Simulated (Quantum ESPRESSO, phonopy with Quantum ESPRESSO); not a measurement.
# RbCl (Fm-3m): thermal conductivity from displaced supercells, part 6 of 7

How well does the lattice of RbCl conduct heat, and how do the transport settings change the answer?

Measurements to reproduce:
- thermal conductivity 2.8 W/m/K near room temperature (given in “Combining the AFLOW GIBBS and Elastic Libraries to efficiently and robustly screen thermo-mechanical properties of solids”, 2017, arXiv:1611.05714)

Quantum ESPRESSO 7.5; DFT LDA, scalar-relativistic, plane waves, GBRV ultrasoft pseudopotentials.

So far, mean eps_inf: step 5 (Born charges and dielectric tensor) 2.52.

The database entry behind the starting cell differs from later determinations by our own check (about 0.5 % short), so it need not match the best structure at ambient conditions.

## Step 7: Harmonic phonons by phonopy

This step: DFT LDA, scalar-relativistic, plane waves, GBRV ultrasoft pseudopotentials (phonopy with Quantum ESPRESSO 4.10.0 / 7.5).

The job ended after 30 min (8 threads of Arm Neoverse V2, shared host).

Numbers from this step:

* point group: m-3m
* highest frequency: 183.3 cm⁻¹
* Debye temperature from the second moment: 201 K
* lowest frequency on the path: 0 cm⁻¹
* zero-point energy: 0.03767 eV/cell
* Γ frequencies: 0, 0, 0, 132.2, 132.2, 132.2 cm⁻¹ (negative: imaginary)

Phonopy, LO-TO term from ph.x's tensors. Phonon branches along the path, in cm⁻¹:

```
    point  branch 1  branch 2  branch 3  branch 4  branch 5  branch 6
        Γ         0         0         0       132       132       183
  halfway        27        27        90       134       134       152
        X        40        40        72       135       135       139
  halfway        46        52        71       134       136       139
        U        59        66        75       130       138       139
jump to K        59        66        75       130       138       139
  halfway        35        66        82       122       136       161
        Γ         0         0         0       132       132       183
  halfway        50        50        66       128       128       172
        L        75        75       108       122       122       152
  halfway        69        70        93       125       132       144
        W        60        60        84       128       138       138
  halfway        47        63        69       133       136       139
        X        40        40        72       135       135       139
```

The phonon branches as a text plot (rows in cm⁻¹):

```
    179 |**                        *********
    172 |  **                    **         *
    164 |    *                  *            **
    157 |                                      **
    149 |     **              **                 *****
    141 |       **************                        ***********
    134 |*****************    *************           ***    ****
    126 |                 **     ****      ****** ***********
    118 |                   *****                ***
    111 |                                        *
    103 |                                       * ***
     95 |       **          ****               *     **
     88 |     **  *        *                           ***
     80 |          **           *            **           ***
     73 |    *       ****** ****                *******      ****
     65 |                ***    ***         *  *       **  ***
     57 |               ******               **          ***  *
     50 |  **          **        **        **               ** *
     42 |          ****       **   **      *                  ***
     34 |       ***             *  **    **
     27 | *   **                 **      **
     19 |    *                       *  *
     11 |  **                      **   *
      4 |**                          ***
         Γ           X  U|K            Γ         L        W     X
```

Phonopy on the run's constants, 15x15x15 mesh, Gaussian sigma 2.0 cm⁻¹. Table of modes by wavenumber; read off at these points; values in 1/cm⁻¹/cell:

```
wavenumber (cm⁻¹)       Cl       Rb
            -10.0        0        0
             -5.0        0   8.5e-6
              0.0   5.0e-5   1.2e-4
              5.0   1.5e-4   3.6e-4
             10.0   3.5e-4   8.3e-4
             15.0  0.00108  0.00264
             20.0  0.00154  0.00379
             25.0  0.00214  0.00536
             30.0  0.00347  0.00891
             35.0  0.00480   0.0126
             40.0  0.00759   0.0207
             45.0  0.00933   0.0267
             50.0  0.00933   0.0290
             55.0  0.00957   0.0325
             60.0   0.0101   0.0397
             65.0   0.0107   0.0508
             65.8   0.0110   0.0547
             70.0  0.00922   0.0653
             72.4  0.00714   0.0735
             75.0  0.00448   0.0565
             80.0  0.00400   0.0221
             85.0  0.00385   0.0268
             90.0  0.00511   0.0422
             92.0  0.00521   0.0454
             95.0  0.00364   0.0369
            100.0  0.00124   0.0123
            105.0   2.7e-4  0.00327
            110.0   1.5e-5   2.5e-4
            115.0   3.6e-4   6.2e-6
            120.0   0.0298  0.00172
            125.0   0.0848   0.0111
            130.0   0.0939   0.0230
            133.8    0.108   0.0349
            135.0    0.106   0.0346
            140.0   0.0700   0.0148
            145.0   0.0379  0.00336
            150.0   0.0275  0.00234
            155.0   0.0164  0.00226
            160.0   0.0118   0.0024
            165.0  0.00903  0.00239
            170.0  0.00623  0.00197
            175.0  0.00426  0.00151
            180.0  0.00236   9.1e-4
            185.0   2.4e-4   9.8e-5
            190.0        0        0
```

Harmonic. Thermo, by row:

```
T (K)  F_vib (meV/atom)  S (J/mol-atom/K)  C_V (J/mol-atom/K)
    0             18.84                 0                   0
   50             17.37              8.23                13.2
  100              9.87             20.21               20.63
  150             -3.01             29.07               22.85
  200            -19.89             35.78               23.73
  250            -39.86             41.12               24.15
  300            -62.35             45.55               24.39
  350            -86.96             49.32               24.53
  400            -113.4              52.6               24.62
  450            -141.4             55.51               24.69
  500            -170.9             58.11               24.74
  550            -201.6             60.47               24.77
  600            -233.5             62.63                24.8
  650            -266.5             64.61               24.82
  700            -300.4             66.45               24.84
  750            -335.3             68.17               24.85
  800            -371.1             69.77               24.86
  850            -407.6             71.28               24.87
  900            -444.9              72.7               24.88
  950              -483             74.05               24.88
 1000            -521.7             75.32               24.89
```

No LO-TO term. The modes at Γ (shares of kinetic energy by element, %):

```
mode  frequency (cm⁻¹)  symmetry  Rb %  Cl %
   1               0.0       T1u    71    29
   2               0.0       T1u    71    29
   3               0.0       T1u    71    29
   4             132.2       T1u    29    71
   5             132.2       T1u    29    71
   6             132.2       T1u    29    71
```

Displacements in mode 5 (132.2 cm⁻¹), the largest set to 1:
```
Rb1  0.00 -0.06 -0.41
Cl2  0.00  0.14  1.00
```

No mode is imaginary beyond numerical noise along the path.

The time given is that of the 2 pw.x runs on displaced cells behind this step.

## Step 8: Forces on a displaced cell

One atom (for the harmonic constants) or a pair of atoms (for the cubic ones) is moved by a few hundredths of an ångström; the forces on all atoms give a column of force constants. The threshold is tight because the forces are small.

This step: DFT LDA, scalar-relativistic, plane waves, GBRV ultrasoft pseudopotentials (Quantum ESPRESSO 7.5).

disp-00001.in

```
 &control
    calculation='scf',
    prefix='x',
    outdir='./tmp',
    pseudo_dir='./pseudo',
    tprnfor=.true.,
    disk_io='none',
 /
 &system
    ibrav=0,
    nat=54,
    ntyp=2,
    ecutwfc=40.0,
    ecutrho=240.0,
    occupations='fixed',
    nbnd=218,
 /
 &electrons
    conv_thr=1.0d-11,
    mixing_beta=0.7,
    electron_maxstep=100,
 /
ATOMIC_SPECIES
 Rb     85.4678  Rb.upf
 Cl     35.4500  Cl.upf
CELL_PARAMETERS angstrom
     0.000000000    9.561406344    9.561406344
     9.561406344    0.000000000    9.561406344
     9.561406344    9.561406344    0.000000000
ATOMIC_POSITIONS crystal
 Rb     0.002218628   0.000000000   0.000000000
 Rb     0.333333333   0.000000000   0.000000000
 Rb     0.666666667   0.000000000   0.000000000
 Rb     0.000000000   0.333333333   0.000000000
 Rb     0.333333333   0.333333333   0.000000000
 Rb     0.666666667   0.333333333   0.000000000
 Rb     0.000000000   0.666666667   0.000000000
 Rb     0.333333333   0.666666667   0.000000000
 Rb     0.666666667   0.666666667   0.000000000
 Rb     0.000000000   0.000000000   0.333333333
 Rb     0.333333333   0.000000000   0.333333333
 Rb     0.666666667   0.000000000   0.333333333
 Rb     0.000000000   0.333333333   0.333333333
 Rb     0.333333333   0.333333333   0.333333333
 Rb     0.666666667   0.333333333   0.333333333
 Rb     0.000000000   0.666666667   0.333333333
 Rb     0.333333333   0.666666667   0.333333333
 Rb     0.666666667   0.666666667   0.333333333
 Rb     0.000000000   0.000000000   0.666666667
 Rb     0.333333333   0.000000000   0.666666667
 Rb     0.666666667   0.000000000   0.666666667
 Rb     0.000000000   0.333333333   0.666666667
 Rb     0.333333333   0.333333333   0.666666667
 Rb     0.666666667   0.333333333   0.666666667
 Rb     0.000000000   0.666666667   0.666666667
 Rb     0.333333333   0.666666667   0.666666667
 Rb     0.666666667   0.666666667   0.666666667
 Cl     0.166666667   0.166666667   0.166666667
 Cl     0.500000000   0.166666667   0.166666667
 Cl     0.833333333   0.166666667   0.166666667
 Cl     0.166666667   0.500000000   0.166666667
 Cl     0.500000000   0.500000000   0.166666667
 Cl     0.833333333   0.500000000   0.166666667
 Cl     0.166666667   0.833333333   0.166666667
 Cl     0.500000000   0.833333333   0.166666667
 Cl     0.833333333   0.833333333   0.166666667
 Cl     0.166666667   0.166666667   0.500000000
 Cl     0.500000000   0.166666667   0.500000000
 Cl     0.833333333   0.166666667   0.500000000
 Cl     0.166666667   0.500000000   0.500000000
 Cl     0.500000000   0.500000000   0.500000000
 Cl     0.833333333   0.500000000   0.500000000
 Cl     0.166666667   0.833333333   0.500000000
 Cl     0.500000000   0.833333333   0.500000000
 Cl     0.833333333   0.833333333   0.500000000
 Cl     0.166666667   0.166666667   0.833333333
 Cl     0.500000000   0.166666667   0.833333333
 Cl     0.833333333   0.166666667   0.833333333
 Cl     0.166666667   0.500000000   0.833333333
 Cl     0.500000000   0.500000000   0.833333333
 Cl     0.833333333   0.500000000   0.833333333
 Cl     0.166666667   0.833333333   0.833333333
 Cl     0.500000000   0.833333333   0.833333333
 Cl     0.833333333   0.833333333   0.833333333
K_POINTS automatic
 2 2 2 0 0 0
```

Launch:

```console
OMP_NUM_THREADS=1 mpirun -n 2 pw.x -nk 2 -in disp-00001.in > disp-00001.out
```

Output:

```text
[banner, memory and clock lines left out]
Program PWSCF v.7.5

     Message from routine setup:
     using ibrav=0 with symmetry is DISCOURAGED, use correct ibrav instead

     G-vector sticks info

     bravais-lattice index     =            0
     lattice parameter (alat)  =      25.5526  a.u.
     unit-cell volume          =   11797.5526 (a.u.)^3
     number of atoms/cell      =           54
     number of atomic types    =            2
     number of electrons       =       432.00
     number of Kohn-Sham states=          218
     kinetic-energy cutoff     =      40.0000  Ry
     charge density cutoff     =     240.0000  Ry
     scf convergence threshold =      1.0E-11
     mixing beta               =       0.7000
     number of iterations used =            8  plain     mixing
     Exchange-correlation=  SLA  PZ   NOGX NOGC
                           (   1   1   0   0   0   0   0)

     celldm(1)=  25.552632  celldm(2)=   0.000000  celldm(3)=   0.000000
     celldm(4)=   0.000000  celldm(5)=   0.000000  celldm(6)=   0.000000

     crystal axes: (cart. coord. in units of alat)
               a(1) = (   0.000000   0.707107   0.707107 )
               a(2) = (   0.707107   0.000000   0.707107 )
               a(3) = (   0.707107   0.707107   0.000000 )

     reciprocal axes: (cart. coord. in units 2 pi/alat)
               b(1) = ( -0.707107  0.707107  0.707107 )
               b(2) = (  0.707107 -0.707107  0.707107 )
               b(3) = (  0.707107  0.707107 -0.707107 )

     PseudoPot. # 1 for Rb read from file:
     ./pseudo/Rb.upf
     Pseudo is Ultrasoft + core correction, Zval =  9.0
     Using radial grid of  881 points,  6 beta functions with:
                l(1) =   0
                l(2) =   0
                l(3) =   1
[...]
Q(r) pseudized with  8 coefficients,  rinner =    1.900   1.900   1.900
                                                       1.900   1.900

     PseudoPot. # 2 for Cl read from file:
     ./pseudo/Cl.upf
     Pseudo is Ultrasoft + core correction, Zval =  7.0
     Using radial grid of  909 points,  6 beta functions with:
[...]
l(5) =   2
                l(6) =   2
     Q(r) pseudized with  8 coefficients,  rinner =    1.300   1.300   1.300
                                                       1.300   1.300

     atomic species   valence    mass     pseudopotential
     Rb                9.00    85.46780     Rb( 1.00)
     Cl                7.00    35.45000     Cl( 1.00)

      4 Sym. Ops. (no inversion) found

   Cartesian axes

     site n.     atom                  positions (alat units)
         1        Rb     tau(   1) = (   0.0000000   0.0015688   0.0015688  )
         2        Rb     tau(   2) = (   0.0000000   0.2357023   0.2357023  )
         3        Rb     tau(   3) = (   0.0000000   0.4714045   0.4714045  )
[...]
26        Rb     tau(  26) = (   0.9428090   0.7071068   0.7071068  )
        27        Rb     tau(  27) = (   0.9428090   0.9428090   0.9428090  )
        28        Cl     tau(  28) = (   0.2357023   0.2357023   0.2357023  )
        29        Cl     tau(  29) = (   0.2357023   0.4714045   0.4714045  )
        30        Cl     tau(  30) = (   0.2357023   0.7071068   0.7071068  )
[...]
53        Cl     tau(  53) = (   1.1785113   0.9428090   0.9428090  )
        54        Cl     tau(  54) = (   1.1785113   1.1785113   1.1785113  )

     number of k points=     5
                       cart. coord. in units 2pi/alat
        k(    1) = (   0.0000000   0.0000000   0.0000000), wk =   0.2500000
        k(    2) = (  -0.3535534  -0.3535534   0.3535534), wk =   0.5000000
        k(    3) = (  -0.7071068   0.0000000   0.0000000), wk =   0.2500000
        k(    4) = (  -0.3535534  -0.3535534  -0.3535534), wk =   0.5000000
        k(    5) = (   0.0000000  -0.7071068   0.0000000), wk =   0.5000000

     Dense  grid:   739765 G-vectors     FFT dimensions: ( 125, 125, 125)

     Smooth grid:   403717 G-vectors     FFT dimensions: ( 108, 108, 108)

     Initial potential from superposition of free atoms

     starting charge     418.3816, renormalised to     432.0000

     negative rho (up, down):  2.197E+00 0.000E+00
     Starting wfcs are  378 randomized atomic wfcs

     per-process dynamical memory:  1807.7 Mb

     Self-consistent Calculation

     iteration #  1     ecut=    40.00 Ry     beta= 0.70
     Davidson diagonalization with overlap
     ethr =  1.00E-02,  avg # of iterations =  2.0

     Threshold (ethr) on eigenvalues was too large:
     Diagonalizing with lowered threshold

     Davidson diagonalization with overlap
     ethr =  4.34E-04,  avg # of iterations =  1.2

     negative rho (up, down):  2.107E+00 0.000E+00

prterun noticed that process rank 0 with PID 15162 on node (host) exited on
signal 9 (Killed).
```

Wall time 6.6 min (2 MPI ranks).

The run ended with an error.

(Continued in part 7 of 7.)

[Logs are printed without paths, hosts, clocks, repeated set-up lines and the standing remarks that a program may print on its own settings, such as how far it seeks lower states.]

[Hosts, paths, dates, database ids (printed as entryN), source tags and the programs' standing remarks are cut or masked in the printed files.]

[A step with changed settings may run another functional than the one named; its input shows which.]

[Of the runs on displaced cells, only some may be shown.]
